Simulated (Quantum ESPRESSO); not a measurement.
# Band extrema and thermoelectric coefficients of CeO2, part 5 of 6

Aim: where do the bands of CeO2 have their extrema, how heavy are electrons and holes, and what Seebeck coefficient follows?

Quantum ESPRESSO 7.5; DFT PBE, scalar-relativistic, plane waves, SSSP efficiency pseudopotentials.

So far, gap on the ground-state mesh (eV): step 2 (a first look on a coarse mesh) 2.07; step 3 (relaxing the structure) 1.86. The relaxed cell has a = 5.469 Å (conventional setting).

### 7. Locating the extrema

An extremum need not lie on a mesh point. Small steps around each candidate give slope and curvature, and a Newton step moves towards the true extremum.

Input file bands.in:

```
&CONTROL
  verbosity = 'high'
  calculation = 'bands'
  prefix      = 'x'
  outdir      = './tmp'
  pseudo_dir  = './pseudo'
/
&SYSTEM
  nbnd = 21
  ibrav       = 0
  nat         = 3
  ntyp        = 2
  ecutwfc     = 60.0
  ecutrho     = 480.0
  occupations = 'fixed'
/
&ELECTRONS
  diago_full_acc = .true.
  diago_thr_init = 1.0d-9
  conv_thr         = 1.0d-12
  mixing_beta      = 0.7
  electron_maxstep = 100
/
ATOMIC_SPECIES
 Ce    140.1160  Ce.upf
 O      15.9990  O.upf
CELL_PARAMETERS angstrom
     0.000000000    2.734459419    2.734459419
     2.734459419    0.000000000    2.734459419
     2.734459419    2.734459419    0.000000000
ATOMIC_POSITIONS crystal
 Ce     0.000000000   0.000000000   0.000000000
 O      0.250000000   0.250000000   0.250000000
 O      0.750000000   0.750000000   0.750000000
K_POINTS crystal
 19
   0.000000000  0.277777778 -0.277777778 1
   0.000000000  0.301834039 -0.253721517 1
   0.024056261  0.277777778 -0.253721517 1
   0.024056261  0.301834039 -0.277777778 1
   0.017010345  0.294788123 -0.243757087 1
  -0.017010345  0.294788123 -0.277777778 1
   0.017010345  0.311798469 -0.260767432 1
  -0.017010345  0.277777778 -0.260767432 1
   0.034020691  0.294788123 -0.260767432 1
   0.000000000  0.260767432 -0.260767432 1
   0.000000000  0.253721517 -0.301834039 1
  -0.024056261  0.277777778 -0.301834039 1
  -0.024056261  0.253721517 -0.277777778 1
  -0.017010345  0.260767432 -0.311798469 1
   0.017010345  0.260767432 -0.277777778 1
  -0.017010345  0.243757087 -0.294788123 1
   0.017010345  0.277777778 -0.294788123 1
  -0.034020691  0.260767432 -0.294788123 1
   0.000000000  0.294788123 -0.294788123 1
```

Command:

```console
OMP_NUM_THREADS=1 mpirun -n 4 pw.x -nk 4 -in bands.in > bands.out
```

The program printed:

```text
[banner, memory and clock lines left out]
Program PWSCF v.7.5

     file Ce.upf: wavefunction(s)  6S 0P 5D 0D 4F 0F renormalized
     file O.upf: wavefunction(s)  2P renormalized

     Atomic positions and unit cell read from directory:
     ./tmp/x.save/

     Message from routine setup:
     using ibrav=0 with symmetry is DISCOURAGED, use correct ibrav instead

     G-vector sticks info

     bravais-lattice index     =            0
     lattice parameter (alat)  =       7.3078  a.u.
     unit-cell volume          =     275.9568 (a.u.)^3
     number of atoms/cell      =            3
     number of atomic types    =            2
     number of electrons       =        24.00
     number of Kohn-Sham states=           21
     kinetic-energy cutoff     =      60.0000  Ry
     charge density cutoff     =     480.0000  Ry
     Exchange-correlation= SLA  PW   PBX  PBC
                           (   1   4   3   4   0   0   0)

     celldm(1)=   7.307778  celldm(2)=   0.000000  celldm(3)=   0.000000
     celldm(4)=   0.000000  celldm(5)=   0.000000  celldm(6)=   0.000000

     crystal axes: (cart. coord. in units of alat)
               a(1) = (   0.000000   0.707107   0.707107 )
               a(2) = (   0.707107   0.000000   0.707107 )
               a(3) = (   0.707107   0.707107   0.000000 )

     reciprocal axes: (cart. coord. in units 2 pi/alat)
               b(1) = ( -0.707107  0.707107  0.707107 )
               b(2) = (  0.707107 -0.707107  0.707107 )
               b(3) = (  0.707107  0.707107 -0.707107 )

     PseudoPot. # 1 for Ce read from file:
     ./pseudo/Ce.upf
     Pseudo is Projector augmented-wave + core cor, Zval = 12.0
     Shape of augmentation charge: BESSEL
     Using radial grid of 1102 points,  8 beta functions with:
                l(1) =   0
                l(2) =   0
                l(3) =   1
                l(4) =   1
                l(5) =   2
                l(6) =   2
                l(7) =   3
                l(8) =   3
     Q(r) pseudized with 0 coefficients

     PseudoPot. # 2 for O  read from file:
     ./pseudo/O.upf
     Pseudo is Projector augmented-wave + core cor, Zval =  6.0
     Shape of augmentation charge: BESSEL
     Using radial grid of 1095 points,  4 beta functions with:
                l(1) =   0
                l(2) =   0
                l(3) =   1
                l(4) =   1
     Q(r) pseudized with 0 coefficients

     atomic species   valence    mass     pseudopotential
     Ce               12.00   140.11600     Ce( 1.00)
     O                 6.00    15.99900     O ( 1.00)

     48 Sym. Ops., with inversion, found

   Cartesian axes

     site n.     atom                  positions (alat units)
         1        Ce     tau(   1) = (   0.0000000   0.0000000   0.0000000  )
         2        O      tau(   2) = (   0.3535534   0.3535534   0.3535534  )
         3        O      tau(   3) = (   1.0606602   1.0606602   1.0606602  )

   Crystallographic axes

     site n.     atom                  positions (cryst. coord.)
         1        Ce     tau(   1) = (  0.0000000  0.0000000  0.0000000  )
         2        O      tau(   2) = (  0.2500000  0.2500000  0.2500000  )
         3        O      tau(   3) = (  0.7500000  0.7500000  0.7500000  )

     number of k points=    19
                       cart. coord. in units 2pi/alat
        k(    1) = (   0.0000000  -0.3928371   0.3928371), wk =   0.1052632
        k(    2) = (   0.0340207  -0.3928371   0.3928371), wk =   0.1052632
        k(    3) = (  -0.0000000  -0.3588164   0.3928371), wk =   0.1052632
        k(    4) = (   0.0000000  -0.3928371   0.4268578), wk =   0.1052632
        k(    5) = (   0.0240563  -0.3687808   0.3928371), wk =   0.1052632
        k(    6) = (   0.0240563  -0.4168934   0.3928371), wk =   0.1052632
        [...]

                       cryst. coord.
        k(    1) = (   0.0000000   0.2777778  -0.2777778), wk =   0.1052632
        k(    2) = (  -0.0000000   0.3018340  -0.2537215), wk =   0.1052632
        k(    3) = (   0.0240563   0.2777778  -0.2537215), wk =   0.1052632
        k(    4) = (   0.0240563   0.3018340  -0.2777778), wk =   0.1052632
        k(    5) = (   0.0170103   0.2947881  -0.2437571), wk =   0.1052632
        k(    6) = (  -0.0170103   0.2947881  -0.2777778), wk =   0.1052632
        [...]

     Dense  grid:    48869 G-vectors     FFT dimensions: (  54,  54,  54)

     Smooth grid:    17261 G-vectors     FFT dimensions: (  40,  40,  40)

     Dynamical RAM for                 wfc:       0.69 MB

     Dynamical RAM for     wfc (w. buffer):       0.69 MB

     Dynamical RAM for           str. fact:       1.49 MB

     Dynamical RAM for           local pot:       0.00 MB

     Dynamical RAM for          nlocal pot:       1.59 MB

     Dynamical RAM for                qrad:       8.44 MB

     Dynamical RAM for          rho,v,vnew:       5.84 MB

     Dynamical RAM for           G-vectors:       2.93 MB

     Dynamical RAM for          h,s,v(r/c):       0.08 MB

     Dynamical RAM for          <psi|beta>:       0.02 MB

     Dynamical RAM for                 psi:       1.39 MB

     Dynamical RAM for                hpsi:       1.39 MB

     Dynamical RAM for                spsi:       1.39 MB

     Dynamical RAM for      wfcinit/wfcrot:       1.40 MB

     Dynamical RAM for           addusdens:     104.39 MB

     The potential is recalculated from file :
     ./tmp/x.save/charge-density

     Starting wfcs are   40 randomized atomic wfcs
     Checking if some PAW data can be deallocated...
       PAW data deallocated on    2 nodes for type:  1
       PAW data deallocated on    2 nodes for type:  2

     Band Structure Calculation
     Davidson diagonalization with overlap

     Computing kpt #:     1  of     5 on this pool

     Computing kpt #:     2  of     5 on this pool

     Computing kpt #:     3  of     5 on this pool

     Computing kpt #:     4  of     5 on this pool

     Computing kpt #:     5  of     5 on this pool

     ethr =  1.00E-09,  avg # of iterations = 27.8

     End of band structure calculation

          k = 0.0000-0.3928 0.3928 (  2165 PWs)   bands (ev):

   -21.8290  -7.3555  -6.9388  -4.4726  -2.8081  -2.6833   7.9474   8.2553
     8.4471   9.1771   9.2984  10.4663  12.3947  12.5283  12.6270  12.6989
    12.7051  12.8369  13.2323  16.5648  17.7016

          k = 0.0340-0.3928 0.3928 (  2166 PWs)   bands (ev):

   -21.8292  -7.3833  -6.9009  -4.4720  -2.9141  -2.5857   7.9430   8.2360
     8.4551   9.1964   9.2984  10.4564  12.3934  12.5264  12.6271  12.6551
    12.7511  12.8425  13.2312  16.5761  17.6914

          k =-0.0000-0.3588 0.3928 (  2162 PWs)   bands (ev):

   -21.8366  -7.3781  -6.8147  -4.4557  -2.9363  -2.6409   7.9259   8.1526
     8.4824   9.2065   9.2083  10.4662  12.4028  12.5341  12.6309  12.7152
    12.7257  12.8371  13.2020  16.5998  17.6517

          k = 0.0000-0.3928 0.4269 (  2168 PWs)   bands (ev):

   -21.8215  -7.3305  -7.0517  -4.4988  -2.7162  -2.6924   7.9517   8.3720
     8.3905   9.1833   9.3873  10.4520  12.3883  12.5218  12.6148  12.6816
    12.6995  12.8339  13.2646  16.5456  17.7480

     [... levels at further points cut ...]
          k =-0.0000-0.4169 0.4169 (  2161 PWs)   bands (ev):

   -21.8190  -7.3099  -7.1023  -4.5033  -2.7500  -2.6344   7.9354   8.4058
     8.4117   9.1666   9.4177  10.4484  12.3860  12.5195  12.6150  12.6690
    12.6974  12.8361  13.2763  16.5315  17.7702

     XML data file, pseudopotentials, collected wavefunctions
```

The job ended after 5.1 s (4 MPI ranks of Arm Neoverse V1, shared host; peak memory 0.17 GiB; 20 s of CPU time).

### 8. Locating the extrema

Input file bands.in:

```
&CONTROL
  verbosity = 'high'
  calculation = 'bands'
  prefix      = 'x'
  outdir      = './tmp'
  pseudo_dir  = './pseudo'
/
&SYSTEM
  nbnd = 21
  ibrav       = 0
  nat         = 3
  ntyp        = 2
  ecutwfc     = 60.0
  ecutrho     = 480.0
  occupations = 'fixed'
/
&ELECTRONS
  diago_full_acc = .true.
  diago_thr_init = 1.0d-9
  conv_thr         = 1.0d-12
  mixing_beta      = 0.7
  electron_maxstep = 100
/
ATOMIC_SPECIES
 Ce    140.1160  Ce.upf
 O      15.9990  O.upf
CELL_PARAMETERS angstrom
     0.000000000    2.734459419    2.734459419
     2.734459419    0.000000000    2.734459419
     2.734459419    2.734459419    0.000000000
ATOMIC_POSITIONS crystal
 Ce     0.000000000   0.000000000   0.000000000
 O      0.250000000   0.250000000   0.250000000
 O      0.750000000   0.750000000   0.750000000
K_POINTS crystal
 19
   0.000000000  0.267983728 -0.267983728 1
   0.000000000  0.276002482 -0.259964974 1
   0.008018754  0.267983728 -0.259964974 1
   0.008018754  0.276002482 -0.267983728 1
   0.005670115  0.273653843 -0.256643498 1
  -0.005670115  0.273653843 -0.267983728 1
   0.005670115  0.279323958 -0.262313613 1
  -0.005670115  0.267983728 -0.262313613 1
   0.011340230  0.273653843 -0.262313613 1
   0.000000000  0.262313613 -0.262313613 1
   0.000000000  0.259964974 -0.276002482 1
  -0.008018754  0.267983728 -0.276002482 1
  -0.008018754  0.259964974 -0.267983728 1
  -0.005670115  0.262313613 -0.279323958 1
   0.005670115  0.262313613 -0.267983728 1
  -0.005670115  0.256643498 -0.273653843 1
   0.005670115  0.267983728 -0.273653843 1
  -0.011340230  0.262313613 -0.273653843 1
   0.000000000  0.273653843 -0.273653843 1
```

The program printed:

```text
[banner, memory and clock lines left out]
Program PWSCF v.7.5

     file Ce.upf: wavefunction(s)  6S 0P 5D 0D 4F 0F renormalized
     file O.upf: wavefunction(s)  2P renormalized

     Atomic positions and unit cell read from directory:
     ./tmp/x.save/

     Message from routine setup:
     using ibrav=0 with symmetry is DISCOURAGED, use correct ibrav instead

     G-vector sticks info

     bravais-lattice index     =            0
     lattice parameter (alat)  =       7.3078  a.u.
     unit-cell volume          =     275.9568 (a.u.)^3
[...]
12.7327  12.8394  13.2067  16.5903  17.6611

          k =-0.0000-0.3676 0.3790 (  2160 PWs)   bands (ev):

[...]
12.7270  12.8396  13.1964  16.6006  17.6458

          k = 0.0000-0.3790 0.3903 (  2168 PWs)   bands (ev):

[...]
12.7105  12.8376  13.2173  16.5792  17.6781

     [... levels at further points cut ...]
          k =-0.0000-0.3870 0.3870 (  2167 PWs)   bands (ev):

   -21.8316  -7.3630  -6.8979  -4.4652  -2.8498  -2.6711   7.9409   8.2177
     8.4656   9.1808   9.2667  10.4681  12.3973  12.5304  12.6294  12.7069
    12.7079  12.8375  13.2215  16.5746  17.6850

     XML data file, pseudopotentials, collected wavefunctions
```

It took 5 s on 4 MPI ranks; peak memory 0.17 GiB; 20 s of CPU time.

(Part 5 of 6 ends here.)

[Launcher and loader lines and one remark on files are left out of these logs.]

[Logs are printed without paths, hosts, clocks, repeated set-up lines and the standing remarks that a program may print on its own settings, such as how far it seeks lower states.]

[Hosts, paths, dates, database ids (printed as entryN), source tags and the programs' standing remarks are cut or masked in the printed files.]
